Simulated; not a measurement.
# BaMn2Sb2: parallel and opposed starts, part 2 of 2

A self-consistent run ends on one state, which hangs on the start. Several orders of BaMn2Sb2 are therefore started and their energies compared.

Plane-wave spin-polarised DFT; first run at PBEsol; each input names its own settings.

So far, largest site moment (μB): step 2 (order 1, typed as ferro ++) 3.57; step 3 (run 2 (antiferro q=(0,0,1/2) +−−+)) 3.63; step 4 (run 3 (antiferro q=(1/2,1/2,1/2) +−−+)) 3.62.

In doubt: warnings of the run leave room for a lower electronic state (steps 6, 7), so energies may not be the lowest and differences between runs may mislead.

### Step 5. Order 4, typed as antiferro +−

Level of this step: PBEsol; plane-wave spin-polarised DFT, collinear, default PAW files, self-consistent single point.

A self-consistent run from these starting moments shows which magnetic state they lead to.

The input, input.yaml:

```yaml
crystal:
  lattice:
    - [-2.265153, 2.265153, 6.471912]
    - [2.265153, -2.265153, 6.471912]
    - [2.265153, 2.265153, -6.471912]
  atoms:
    - { symbol: Ba, position: [0.0, 0.0, 0.0] }
    - { symbol: Mn, position: [0.75, 0.25, 0.5], spin: 3.5 }
    - { symbol: Mn, position: [0.25, 0.75, 0.5], spin: -3.5 }
    - { symbol: Sb, position: [0.636233, 0.636233, 0.0] }
    - { symbol: Sb, position: [0.363767, 0.363767, 0.0] }
magnetization:
  spin_polarized: true
kpoints:
  mp_grid: { grid: [10, 10, 10] }
hamiltonian:
  xc: pbesol
scf:
  occupations: { method: fermi_dirac, width: 0.1 }
checkpoint:
  write: ground.run
  compress: false
  write_wavefunctions: false
  write_every: 100000
```

Launch:

```console
$ dft run input.yaml --threads 4 --pin off --max-ram 15360MiB --backend cpu --events-out ev --progress --plain --runs-dir out
```

Numbers of over 12 decimals in the logs are rounded to 6 here.

Output:

```text
[...]
Crystal: 5 atoms, lattice volume = 132.827 Å³
Basis set: ecut = 420 eV, 2573 PW (Γ), FFT grids on a1+a3, a2+a3, a3
Bands: 47, of which v1, the nominal top of the filled ones, is band 35 counted from 1 (34 counted from 0)
Symmetry: 8 space group operations
[...]
k-points: 102 of 1000 (time reversal used)
[...]
Per-site moments (μB) at R_I (Å): [(9.691420683281917e-8, 1.508382), (3.643416, 1.114469), (-3.643419, 1.114469), (4.4899749632582735e-7, 1.114469), (4.489974965096104e-7, 1.114469)]
Free energy (F): -26417.951899 eV
[...]
Internal energy: -26417.908694 eV  (E = F + TS)
E sigma→0 (E₀):  -26417.930297 eV
Entropy (-TS):   -0.043204 eV (-8.641 meV/atom)
Fermi energy:    10.616351 eV
[...]
[key lines of the parts left out:]
SCF converged after 14 iterations
Magnetization: -0.0000 μB (35.0000 up, 35.0000 down)
```

The job ended after 42 s (4 threads of Arm Neoverse V2, shared host; peak memory 1.1 GiB; 2.8 min of CPU time).

The run ends antiferromagnetic, with moments up to 3.64 μB, 83.0 meV an atom below the first run in free energy.

### Step 6. Start 5: antiferro q=(0,1/2,0) +−+−

This order needs a doubled cell of 10 atoms.

input.yaml, the sections that differ from step 5:

```yaml
crystal:
  lattice:
    - [-2.265153, 2.265153, 6.471912]
    - [4.530306, -4.530306, 12.943824]
    - [2.265153, 2.265153, -6.471912]
  atoms:
    - { symbol: Ba, position: [0.0, 0.0, 0.0] }
    - { symbol: Ba, position: [0.0, 0.5, 0.0] }
    - { symbol: Mn, position: [0.75, 0.125, 0.5], spin: 3.5 }
    - { symbol: Mn, position: [0.75, 0.625, 0.5], spin: -3.5 }
    - { symbol: Mn, position: [0.25, 0.375, 0.5], spin: 3.5 }
    - { symbol: Mn, position: [0.25, 0.875, 0.5], spin: -3.5 }
    - { symbol: Sb, position: [0.636233, 0.3181165, 0.0] }
    - { symbol: Sb, position: [0.636233, 0.8181165, 0.0] }
    - { symbol: Sb, position: [0.363767, 0.1818835, 0.0] }
    - { symbol: Sb, position: [0.363767, 0.6818835, 0.0] }
kpoints:
  mp_grid: { grid: [10, 5, 10] }
# magnetization, hamiltonian, scf, checkpoint: as in step 5
```

Output:

```text
[...]
Crystal: 10 atoms, lattice volume = 265.655 Å³
Basis set: ecut = 420 eV, 5169 PW (Γ), FFT grids on a1+a3, a2+2a3, a3
Bands: 93, of which v1, the nominal top of the filled ones, is band 70 counted from 1 (69 counted from 0)
Symmetry: 4 space group operations
[...]
k-points: 141 of 500
[...]
Starting moments: Σ|m| = 14 μB on 4 of 10 sites
[...]
Free energy (F): -52835.441562 eV
[...]
Internal energy: -52835.235355 eV  (E = F + TS)
E sigma→0 (E₀):  -52835.338459 eV
Entropy (-TS):   -0.206208 eV (-20.621 meV/atom)
Fermi energy:    10.575189 eV
[...]
[key lines of the parts left out:]
SCF converged after 13 iterations
Magnetization: 0.0000 μB (70.0000 up, 70.0000 down)
```

Run time: 1.7 min. Hardware: 4 threads; peak memory 3.7 GiB.

The run ends antiferromagnetic, with moments up to 3.62 μB, 36.8 meV an atom below the first run in free energy.

### Step 7. Order 6, typed as antiferro q=(1/2,1/2,1/2) +−+−

The cell is doubled to 10 atoms to hold this order.

input.yaml, the sections that differ from step 6:

```yaml
crystal:
  lattice:
    - [-4.530306, 4.530306, 12.943824]
    - [0.0, 0.0, 12.943824]
    - [0.0, 4.530306, 0.0]
  atoms:
    - { symbol: Ba, position: [0.0, 0.0, 0.0] }
    - { symbol: Ba, position: [0.5, 0.0, 0.0] }
    - { symbol: Mn, position: [0.0, 0.25, 0.5], spin: 3.5 }
    - { symbol: Mn, position: [0.5, 0.25, 0.5], spin: -3.5 }
    - { symbol: Mn, position: [0.5, 0.75, 0.5], spin: 3.5 }
    - { symbol: Mn, position: [0.0, 0.75, 0.5], spin: -3.5 }
    - { symbol: Sb, position: [0.0, 0.636233, 0.0] }
    - { symbol: Sb, position: [0.5, 0.636233, 0.0] }
    - { symbol: Sb, position: [0.0, 0.363767, 0.0] }
    - { symbol: Sb, position: [0.5, 0.363767, 0.0] }
kpoints:
  mp_grid: { grid: [5, 10, 10] }
# magnetization, hamiltonian, scf, checkpoint: as in step 6
```

Output:

```text
[...]
Crystal: 10 atoms, lattice volume = 265.655 Å³
Basis set: ecut = 420 eV, 5195 PW (Γ), FFT grids on a1−a2−a3, a2, a3
Bands: 93, of which v1, the nominal top of the filled ones, is band 70 counted from 1 (69 counted from 0)
Symmetry: 16 space group operations
[...]
k-points: 63 of 500
[...]
Starting moments: Σ|m| = 14 μB on 4 of 10 sites
[...]
Free energy (F): -52834.984010 eV
[...]
Internal energy: -52834.676399 eV  (E = F + TS)
E sigma→0 (E₀):  -52834.830204 eV
Entropy (-TS):   -0.307611 eV (-30.761 meV/atom)
Fermi energy:    10.513812 eV
[...]
[key lines of the parts left out:]
SCF converged after 13 iterations
Magnetization: 0.0000 μB (70.0000 up, 70.0000 down)
```

It took 52 s on 4 threads; peak memory 2.2 GiB.

The run ends antiferromagnetic, with moments up to 3.57 μB, 8.96 meV an atom above the first run in free energy.

### Step 8. Ranking

Lowest of the starts tried; no proof of the ground state. Ranking, by row:

| typed order | final state | order kept | energy over the lowest (meV an atom) | energy (meV a magnetic atom) | largest moment (μB) | net moment (μB a cell) | atoms |
| --- | --- | --- | --- | --- | --- | --- | --- |
| antiferro +- | antiferromagnetic | yes | 0 | 0 | 3.643 | 0 | 5 |
| antiferro q=(1/2,1/2,1/2) +--+ | antiferromagnetic | yes | 7.566 | 18.91 | 3.623 | 0 | 10 |
| antiferro q=(0,0,1/2) +--+ | antiferromagnetic | yes | 35.57 | 88.93 | 3.629 | 0 | 10 |
| antiferro q=(0,1/2,0) +-+- | antiferromagnetic | yes | 46.22 | 115.6 | 3.616 | 0 | 10 |
| ferro ++ | ferromagnetic | yes | 83.02 | 207.5 | 3.566 | 7.566 | 5 |
| antiferro q=(1/2,1/2,1/2) +-+- | antiferromagnetic | yes | 91.98 | 229.9 | 3.573 | 0 | 10 |

### Step 9. What came out

```json
{
  "lowest state found": "antiferromagnetic (typed antiferro +−)",
  "largest site moment in that state": "3.64 μB",
  "net moment a cell in that state": "0 μB",
  "next state": "antiferromagnetic, 18.9 meV a magnetic atom higher"
}
```

**Reading.** Of the runs that finished, the antiferromagnetic state from the start «antiferro +−» lies lowest, with moments up to 3.64 μB, 19 meV a magnetic atom below the next, another antiferromagnetic state. The moments on Mn change by no more than 3 % between the orders, so they keep their size. These are free energies at a smearing of 0.1 eV.

**Limits.** Only free energies at a smearing of 0.1 eV are compared; with states at the Fermi level the differences shift at zero width. Only the starts of this study were tried, which is no proof of the ground state: further patterns and wavevectors are not in the ranking. The cell is a computed entry of a database, at its computed volume; whether it is the phase that this substance takes at low temperature was not checked, so the results belong to this structure alone.

[Logs and program files are shortened in this print: banners, set-up blocks, solver, clock and traceback lines can be left out without a mark of their own.]

[Logs are printed without paths, hosts, clocks, repeated set-up lines and the standing remarks that a program may print on its own settings, such as how far it seeks lower states.]

[Hosts, paths, dates, database ids (printed as entryN), source tags and the programs' standing remarks are cut or masked in the printed files.]

[Where a cell is said to come from a database of computed structures, the database is the Materials Project.]
